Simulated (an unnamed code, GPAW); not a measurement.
## Second-order optical response of SnSe (model structure)

Wanted: χ(2) of SnSe (model structure) below and across the gap. The cell was made here by substitution or stacking, whether or not such a phase is known. The cell is first relaxed with the unnamed code.

Main program and level: GPAW 26.7.0; DFT, revPBE, plane-wave PAW (GPAW data sets), scalar-relativistic, independent-particle second-harmonic generation.

### 1. The structure

The cell holds 4 atoms: 2 Sn and 2 Se. Cell: a = 4.692 Å, b = 4.092 Å, c = 29.764 Å, α = 90.0°, β = 90.0°, γ = 90.0°. All Ge replaced by Sn in a single layer of GeSe. Vacuum lies along c. The height across the vacuum is the one that the program set for its solve, not the one typed.

### 2. Relaxation

The structure was built or cut out here, so it is relaxed before any spectrum is computed.

This step: DFT, revPBE, plane-wave PAW, default files, scalar-relativistic, relaxation (unnamed code).

Input file input.yaml:

```yaml
crystal:
  lattice:
    - [4.692075, 0.0, 0.0]
    - [0.0, 4.092175, 0.0]
    - [0.0, 0.0, 18.78382]
  atoms:
    - { symbol: Sn, position: [0.891, 0.0, 0.57938127] }
    - { symbol: Sn, position: [0.391, 0.5, 0.42061873] }
    - { symbol: Se, position: [0.0, 0.0, 0.43723341] }
    - { symbol: Se, position: [0.5, 0.5, 0.56276659] }
  periodic: [true, true, false]
kpoints:
  mp_grid: { grid: [5, 6, 1] }
scf:
  occupations: { method: fermi_dirac, width: 0.05 }
hamiltonian:
  xc: revpbe
output:
  forces: true
  stress: true
  write_density: true
  write_potential: true
  elf: true
  volumetric_format: npy
relax:
  f_tol: 0.02
  max_steps: 50
  cell: {}
```

The run is started by

```sh
$ dft run input.yaml --threads 1 --pin off --max-ram 4096MiB --backend cpu --events-out ev --progress --plain --runs-dir out
```

Numbers of over 12 decimals in the logs are rounded to 6 here.

The log of the run:

```text
[...]
F+E_penalty+E_count = -23009.11427307 eV   max|allowed force component| = 4.119e-3 eV/Å   (the final SCF, on the basis selected at the relaxed cell)
  cell:  # Å, volume = 585.7307 Å³
    - [4.584295, 0.0, 0.0]
    - [0.0, 4.292687, 0.0]
    - [0.0, 0.0, 29.764334]
  atoms:
    - { symbol: Sn, position: [0.904737, 0.0, 0.362530] }
    - { symbol: Sn, position: [0.404737, 0.5, 0.268555] }
    - { symbol: Se, position: [-0.013737, 0.0, 0.271303] }
    - { symbol: Se, position: [0.486263, 0.5, 0.359782] }
[key lines of the parts left out:]
SCF converged after 8 iterations
Free energy (F): -23009.114273 eV
Fermi energy:    -3.831292 eV
P = ½ c Tr σ = -0.0127 N/m
```

Elapsed: 3.6 min, on 1 thread of Arm Neoverse V1, shared host; peak memory 0.69 GiB.

With the open boundary the program solves in a cell lengthened to 29.8 Å along the normal; volumes below are of that cell.

Step by step:

| step | energy less that of the first step (eV) | largest force component (eV/Å) | volume (Å³) |
| --- | --- | --- | --- |
| 1 | 0.0000 | 0.2489 | 571.50 |
| 2 | -0.0461 | 0.2695 | 589.15 |
| 3 | -0.0362 | 0.2151 | 597.51 |
| 4 | -0.0635 | 0.0811 | 601.71 |
| 5 | -0.0702 | 0.0277 | 597.73 |
| 6 | -0.0756 | 0.0055 | 587.17 |
| 7 | -0.0763 | 0.0040 | 585.73 |
| 8* | -0.0768 | 0.0041 | 585.73 |

Relaxation steps marked * repeat the geometry before them on a plane-wave basis chosen anew for their cell, so energy and pressure can jump there. Relaxation step 3 was tried and not accepted.

The run keeps the 4 symmetry operations that it works with, so distortions that break them were not tested.

| cell as run | before | after | change |
| --- | --- | --- | --- |
| a (Å) | 4.692 | 4.584 | -2.3 % |
| b (Å) | 4.092 | 4.293 | +4.9 % |

The atoms that moved most (Å, along periodic axes as changes of fractional coordinates times the final cell, across vacuum about the mean position):

| atom | dx | dy | dz | length |
| --- | --- | --- | --- | --- |
| Se3 | -0.063 | 0.000 | -0.138 | 0.151 |
| Se4 | -0.063 | 0.000 | 0.138 | 0.151 |
| Sn2 | 0.063 | 0.000 | 0.093 | 0.112 |
| Sn1 | 0.063 | 0.000 | -0.093 | 0.112 |

The relaxed structure:

```cif
data_structure
_symmetry_space_group_name_H-M 'P 1'
_symmetry_Int_Tables_number 1
_cell_length_a 4.5843
_cell_length_b 4.2927
_cell_length_c 29.7643
_cell_angle_alpha 90.000
_cell_angle_beta 90.000
_cell_angle_gamma 90.000
_cell_volume 585.73
loop_
_atom_site_label
_atom_site_type_symbol
_atom_site_fract_x
_atom_site_fract_y
_atom_site_fract_z
_atom_site_occupancy
Sn1 Sn 0.90474 0.00000 0.36253 1
Sn2 Sn 0.40474 0.50000 0.26855 1
Se3 Se 0.98626 0.00000 0.27130 1
Se4 Se 0.48626 0.50000 0.35978 1
```

The relaxation ends with a largest force component of 0.0041 eV/Å.

### 3. Ground state

First the ground state: is it a metal or has it a gap?

This step: DFT, revPBE, plane-wave PAW (GPAW data sets), scalar-relativistic, ground state (GPAW 26.7.0).

The cell differs from the one that the last finished run ended in (c 29.764 → 18.784 Å).

Input file gs.py:

```python
from ase import Atoms
from ase.dft.bandgap import bandgap
from gpaw import GPAW, PW, FermiDirac

atoms = Atoms(['Sn', 'Sn', 'Se', 'Se'],
              cell=[[4.584294887000, 0.000000000000, 0.000000000000],
                    [0.000000000000, 4.292687214800, 0.000000000000],
                    [0.000000000000, 0.000000000000, 18.783820000000]],
              scaled_positions=[[0.904736547900, 0.000000000000, 0.574455040400],
                                [0.404736547900, 0.500000000000, 0.425544959600],
                                [0.986263452100, 0.000000000000, 0.429899567300],
                                [0.486263452100, 0.500000000000, 0.570100432700]],
              pbc=[True, True, False])
atoms.calc = GPAW(mode=PW(400), xc='revPBE', kpts={'size': (5, 5, 1), 'gamma': True},
                  occupations=FermiDirac(0.05), maxiter=150, txt='gs.txt')
print('energy (eV)', atoms.get_potential_energy())
print('Fermi level (eV)', atoms.calc.get_fermi_level())
print('valence electrons', atoms.calc.get_number_of_electrons())
print('gap (eV)', bandgap(atoms.calc, output=None)[0])
print('direct gap (eV)', bandgap(atoms.calc, direct=True, output=None)[0])
atoms.calc.write('gs.gpw')
```

The run is started by

```sh
$ OMP_NUM_THREADS=1 python gs.py
```

The log of the run:

```text
__  _  _
 | _ |_)|_||  |
 |__||  | ||/\| - 26.7.0

Versions:
  Python: 3.12.14
  ASE:    3.29.0
  Numpy:  2.5.5
  Scipy:  1.18.1
  Libxc:  7.0.0

Input parameters:
  mode=PW(ecut=400.0),
  kpts=MonkhorstPack(size=(5, 5, 1), gamma=True),
  maxiter=150,
  occupations=Occupations(name='fermi-dirac', width=0.05, fixmagmom=False),
  xc=XC(name='revPBE')

Diagonalizing LCAO Hamiltonian
Converting LCAO to pw mode
[...]
|         24 |         2.594 |     0.000 |
|         25 |         3.142 |     0.000 |

Gap: 1.184 eV
Transition (v -> c):
  (s=0, k=6, n=19, [0.40, 0.00, 0.00]) -> (s=0, k=2, n=20, [0.00, 0.40, 0.00])
Direct/indirect transitions are different
Direct gap: 1.219 eV
Transition at: (s=0, k=6, n=19, [0.40, 0.00, 0.00])
vacuum-level: 2.972  # V

--- standard output ---
energy (eV) -15.375732
Fermi level (eV) -0.892747
valence electrons 40.0
gap (eV) 1.184165
direct gap (eV) 1.219025
[key lines of the parts left out:]
Converged in 10 steps
Free energy:     -15.375733
dipole moment: (23.948785, -30.311715, 0.000159)  # |e|*Ang
```

This step gave:

```
energy                 : -15.38 eV
Fermi energy           : -0.8927 eV
gap on the k-mesh      : 1.184 eV
direct gap on the mesh : 1.219 eV
electrons              : 40
```

There is a gap, 1.18 eV on this mesh (points off the mesh can give less).

### 4. Momentum matrix elements

First the matrix elements, on the mesh without point-group folding.

This step: DFT, revPBE, plane-wave PAW (GPAW data sets), scalar-relativistic, bands at fixed density, momentum matrix elements (GPAW 26.7.0).

Input file nlo.py:

```python
from ase.dft.bandgap import bandgap
from gpaw import GPAW, FermiDirac
from gpaw.nlopt.matrixel import make_nlodata

calc = GPAW('gs.gpw').fixed_density(kpts={'size': (12, 13, 1), 'gamma': True}, nbands=42, convergence={'bands': 36},
                                    occupations=FermiDirac(0.001), symmetry={'point_group': False, 'time_reversal': True}, txt='nlo.txt')
print('gap (eV)', bandgap(calc, output=None)[0])
print('direct gap (eV)', bandgap(calc, direct=True, output=None)[0])
print('top band over the Fermi level (eV)', min(calc.get_eigenvalues(kpt=k)[35] for k in range(len(calc.get_ibz_k_points()))) - calc.get_fermi_level())
calc.write('nlo.gpw', mode='all')
make_nlodata('nlo.gpw', ni=8, nf=36).write('mml.npz')
```

The run is started by

```sh
$ OMP_NUM_THREADS=1 python nlo.py
```

The log of the run:

```text
Diagonalizing LCAO Hamiltonian
Converting LCAO to pw mode
convergence criteria:
- Maximum integral of absolute [eigenst]ate change: 4e-08 eV^2 / valence electron
maximum number of iterations: 150

SCF iterations
|iter     |      energy | eigst |  dens |
|iter:   1||             | +2.56 |       |
|iter:   2||             | +1.22 |       |
|iter:   3||             | +0.68 |       |
[...]
|iter:  13||             | -6.74 |       |
|iter:  14||             | -7.30 |       |
|iter:  15||             | -7.75c|       |
SCF steps: 15
  __  _  _
 | _ |_)|_||  |
[...]
Python: 3.12.14
  ASE:    3.29.0
  Numpy:  2.5.5
  Scipy:  1.18.1
  Libxc:  7.0.0

Input parameters:
  mode=PW(ecut=400.0),
  convergence={'bands': 36},
  gpts=array([24, 20, 90]),
  kpts=MonkhorstPack(size=(12, 13, 1), gamma=True),
  maxiter=150,
  nbands=42,
  occupations=Occupations(name='fermi-dirac', width=0.001, fixmagmom=False),
  parallel={},
  symmetry=Symmetry(point_group=False),
  xc=XC(name='revPBE')

--- standard output ---
gap (eV) 1.215113
direct gap (eV) 1.215113
top band over the Fermi level (eV) 7.624824588897
Calculating momentum matrix elements for spin channel 0.
```

Numbers from this step:

| Quantity | Value |
| --- | --- |
| direct gap on the mesh | 1.215 eV |

### 5. Second-harmonic generation

χ(2) couples two photons to one and vanishes in a crystal with a centre of inversion.

This step: DFT, revPBE, plane-wave PAW (GPAW data sets), scalar-relativistic, independent-particle second-harmonic generation (GPAW 26.7.0).

Input file shg.py:

```python
import numpy as np
from gpaw.mpi import world
from gpaw.nlopt.basic import NLOData
from gpaw.nlopt.shg import get_shg

nlodata = NLOData.load('mml.npz', comm=world)
w = np.linspace(0.05, 6, 121)
for pol in ['xxx', 'xyy', 'xzz', 'yxy']:
    x = get_shg(nlodata, freqs=w, eta=0.05, pol=pol, eshift=1.0, gauge='lg', out_name=f'shg_{pol}.npy')
    np.savetxt(f'shg_{pol}.txt', np.c_[w, x[1].real * 1e12, x[1].imag * 1e12], fmt='%.5g', header='eV, Re and Im chi(2) in pm/V')
```

The run is started by

```sh
$ OMP_NUM_THREADS=1 python shg.py
```

The log of the run:

```text

--- standard output ---
Calculating SHG spectrum (in 1 cores).
Calculation in the lg gauge for element xxx.

Calculating SHG spectrum (in 1 cores).
Calculation in the lg gauge for element xyy.

Calculating SHG spectrum (in 1 cores).
Calculation in the lg gauge for element xzz.

Calculating SHG spectrum (in 1 cores).
Calculation in the lg gauge for element yxy.
```

This step gave:

```
largest chi(2) component at low energy : 187.2 nm pm/V
largest chi(2) at a resonance          : 3187 nm pm/V
```

The |χ(2)(−2ω;ω,ω)| by pump photon energy; values in nm pm/V:

| pump photon energy (eV) | xxx | xyy | xzz | yxy |
| --- | --- | --- | --- | --- |
| 0.25 | 2.20 | 200 | 3.32 | 118 |
| 0.50 | 5.03 | 251 | 4.28 | 144 |
| 0.75 | 13.0 | 407 | 7.26 | 210 |
| 1.00 | 43.2 | 1342 | 25.5 | 401 |
| 1.25 | 240 | 1617 | 25.6 | 1665 |
| 1.50 | 413 | 287 | 59.5 | 1630 |
| 1.75 | 183 | 272 | 35.9 | 1258 |
| 2.00 | 229 | 223 | 23.4 | 1074 |
| 2.25 | 59.1 | 549 | 25.6 | 827 |
| 2.50 | 237 | 882 | 26.1 | 723 |
| 2.75 | 140 | 304 | 19.0 | 285 |
| 3.00 | 184 | 422 | 8.04 | 301 |
| 3.25 | 102 | 156 | 8.27 | 178 |
| 3.50 | 62.9 | 151 | 31.0 | 244 |
| 3.75 | 167 | 86.1 | 20.7 | 347 |
| 4.00 | 99.4 | 67.2 | 34.9 | 100 |
| 4.25 | 70.1 | 209 | 46.9 | 177 |
| 4.50 | 92.9 | 280 | 75.1 | 159 |
| 4.75 | 59.6 | 47.9 | 55.4 | 69.9 |
| 5.00 | 128 | 139 | 16.7 | 108 |
| 5.25 | 33.1 | 50.6 | 45.3 | 30.4 |
| 5.50 | 7.24 | 7.52 | 86.4 | 37.7 |
| 5.75 | 35.7 | 39.0 | 41.5 | 41.5 |
| 6.00 | 3.02 | 26.1 | 87.5 | 19.9 |

### 6. Shift current

Without inversion, absorption moves charge within the cell, which gives a direct current under uniform light.

This step: DFT, revPBE, plane-wave PAW (GPAW data sets), scalar-relativistic, independent-particle shift current (GPAW 26.7.0).

Input file shift.py:

```python
import numpy as np
from ase.units import Ha
from gpaw.mpi import world
from gpaw.nlopt.basic import NLOData
from gpaw.nlopt.shift import get_shift

nlodata = NLOData.load('mml.npz', comm=world)
w = np.linspace(0.0, 8, 121)
for pol in ['xxx', 'xyy', 'xzz', 'yxy']:
    x = get_shift(nlodata, freqs=w, eta=0.05, pol=pol, eshift=1.0 / Ha, Etol=0.01, out_name=f'shift_{pol}.npy')
    np.savetxt(f'shift_{pol}.txt', np.c_[w, x[1].real * 1e6], fmt='%.5g', header='eV, sigma in uA/V^2')
```

The run is started by

```sh
$ OMP_NUM_THREADS=1 python shift.py
```

The log of the run:

```text

--- standard output ---
Calculating shift current (in 1 cores).
Calculation for element xxx.

Calculating shift current (in 1 cores).
Calculation for element xyy.

Calculating shift current (in 1 cores).
Calculation for element xzz.

Calculating shift current (in 1 cores).
Calculation for element yxy.
```

This step gave:

```
largest shift conductivity in size : 132.2 nm uA/V²
```

Shift-current conductivity against photon energy; values in nm uA/V²:

| photon energy (eV) | xxx | xyy | xzz | yxy |
| --- | --- | --- | --- | --- |
| 0.00 | 0 | 0 | 0 | 0 |
| 0.25 | 3.1e-4 | -0.0423 | 7.2e-4 | -0.0608 |
| 0.50 | 0.00104 | -0.0890 | 0.00143 | -0.129 |
| 0.75 | 0.00274 | -0.146 | 0.00213 | -0.215 |
| 1.00 | 0.00648 | -0.221 | 0.00280 | -0.336 |
| 1.25 | 0.0146 | -0.331 | 0.00340 | -0.534 |
| 1.50 | 0.0327 | -0.508 | 0.00389 | -0.917 |
| 1.75 | 0.0779 | -0.831 | 0.00418 | -1.91 |
| 2.00 | 0.233 | -1.54 | 0.00419 | -7.07 |
| 2.25 | 1.39 | -3.79 | 0.00457 | -73.1 |
| 2.50 | 6.22 | -24.6 | 0.0215 | -12.8 |
| 2.75 | 14.1 | -87.7 | 0.824 | -75.8 |
| 3.00 | -8.71 | -21.1 | -1.30 | -10.7 |
| 3.25 | -5.69 | -34.4 | -0.764 | -24.3 |
| 3.50 | -16.3 | -20.1 | 1.33 | -33.7 |
| 3.75 | -4.61 | -15.6 | -1.63 | -49.0 |
| 4.00 | -16.1 | -9.59 | 0.591 | -19.7 |
| 4.25 | -9.85 | 11.4 | -0.755 | -9.31 |
| 4.50 | 1.22 | 21.4 | -14.7 | -26.0 |
| 4.75 | -3.97 | -0.567 | -2.93 | -6.05 |
| 5.00 | 5.42 | -8.19 | 0.410 | 2.27 |
| 5.25 | 0.679 | 5.05 | -2.53 | -0.940 |
| 5.50 | -5.18 | 18.2 | 5.64 | -4.51 |
| 5.75 | -11.6 | 1.06 | 20.1 | -12.3 |
| 6.00 | -3.81 | 6.88 | 2.45 | -1.41 |
| 6.25 | -9.59 | 4.25 | 14.1 | 1.60 |
| 6.50 | -9.56 | 14.5 | 20.1 | 3.99 |
| 6.75 | -4.26 | 13.2 | 7.16 | -1.99 |
| 7.00 | -5.08 | 20.6 | 5.10 | -3.79 |
| 7.25 | -3.15 | 13.7 | 0.993 | 0.349 |
| 7.50 | -4.28 | 5.33 | -0.201 | -1.13 |
| 7.75 | -3.19 | 1.47 | -6.55 | 0.534 |
| 8.00 | -2.11 | 2.53 | -3.41 | 0.537 |

### 7. Scissors in SHG of 2 eV

The gap is opened by hand; the transitions move up and the static response falls.

This step: DFT, revPBE, plane-wave PAW (GPAW data sets), scalar-relativistic, independent-particle second-harmonic generation (GPAW 26.7.0).

Input file shg.py:

```python
import numpy as np
from gpaw.mpi import world
from gpaw.nlopt.basic import NLOData
from gpaw.nlopt.shg import get_shg

nlodata = NLOData.load('mml.npz', comm=world)
w = np.linspace(0.05, 6, 121)
for pol in ['xxx', 'xyy']:
    x = get_shg(nlodata, freqs=w, eta=0.1, pol=pol, eshift=2.0, gauge='lg', out_name=f'shg_{pol}.npy')
    np.savetxt(f'shg_{pol}.txt', np.c_[w, x[1].real * 1e12, x[1].imag * 1e12], fmt='%.5g', header='eV, Re and Im chi(2) in pm/V')
```

The run is started by

```sh
$ OMP_NUM_THREADS=1 python shg.py
```

The log of the run:

```text

--- standard output ---
Calculating SHG spectrum (in 1 cores).
Calculation in the lg gauge for element xxx.

Calculating SHG spectrum (in 1 cores).
Calculation in the lg gauge for element xyy.
```

This step gave:

```
largest chi(2) component at low energy : 83.52 nm pm/V
largest chi(2) at a resonance          : 1084 nm pm/V
```

|χ(2)(−2ω;ω,ω)| against pump photon energy; values in nm pm/V:

| pump photon energy (eV) | xxx | xyy |
| --- | --- | --- |
| 0.2 | 1.72 | 85.2 |
| 0.4 | 1.49 | 90.8 |
| 0.6 | 1.04 | 102 |
| 0.8 | 0.656 | 121 |
| 1.0 | 2.12 | 156 |
| 1.2 | 5.98 | 230 |
| 1.4 | 15.7 | 437 |
| 1.6 | 44.8 | 1072 |
| 1.8 | 152 | 434 |
| 2.0 | 184 | 256 |
| 2.2 | 86.5 | 208 |
| 2.4 | 117 | 262 |
| 2.6 | 118 | 304 |
| 2.8 | 52.3 | 307 |
| 3.0 | 112 | 374 |
| 3.2 | 100 | 213 |
| 3.4 | 109 | 179 |
| 3.6 | 39.9 | 149 |
| 3.8 | 41.9 | 178 |
| 4.0 | 41.6 | 161 |
| 4.2 | 25.9 | 74.6 |
| 4.4 | 81.1 | 117 |
| 4.6 | 112 | 146 |
| 4.8 | 155 | 170 |
| 5.0 | 53.3 | 54.9 |
| 5.2 | 5.44 | 108 |
| 5.4 | 78.6 | 23.1 |
| 5.6 | 4.60 | 11.7 |
| 5.8 | 26.9 | 38.4 |
| 6.0 | 7.80 | 21.7 |

The low-energy χ(2) xyy goes from 187 to 83.5 nm pm/V.

### 8. Results

| Item | Value |
| --- | --- |
| largest chi(2) component at low energy (second-harmonic generation, xyy, scissors 1 eV) | 187 nm pm/V |
| largest shift conductivity in size (shift current, scissors 1 eV) | 132 nm uA/V² |
| largest chi(2) component at low energy (scissors in SHG of 2 eV, xyy) | 83.5 nm pm/V |

In words: χ(2) at low energy, read on the largest component that both runs hold, moves in “scissors in SHG of 2 eV” (-55 %). The largest component at low energy is 187 nm pm/V with a scissors shift of 1 eV; the highest resonance of the components run reaches 3187 nm pm/V on the program's fine grid, a height that hangs on mesh and broadening. Heights and fine structure depend on the k-mesh and the broadening typed. These are independent-particle sums without local fields or excitons; the scissors shift is typed, and χ(2) falls as the gap grows. The scripts print values over the cell's volume; the tables give them times the cell height, 1.88 nm.

[Machine, clock and banner lines and Python warnings are left out of the logs.]

[Logs are printed without paths, hosts, clocks, repeated set-up lines and the standing remarks that a program may print on its own settings, such as how far it seeks lower states.]

[Hosts, paths, dates, database ids (printed as entryN), source tags and the programs' standing remarks are cut or masked in the printed files.]
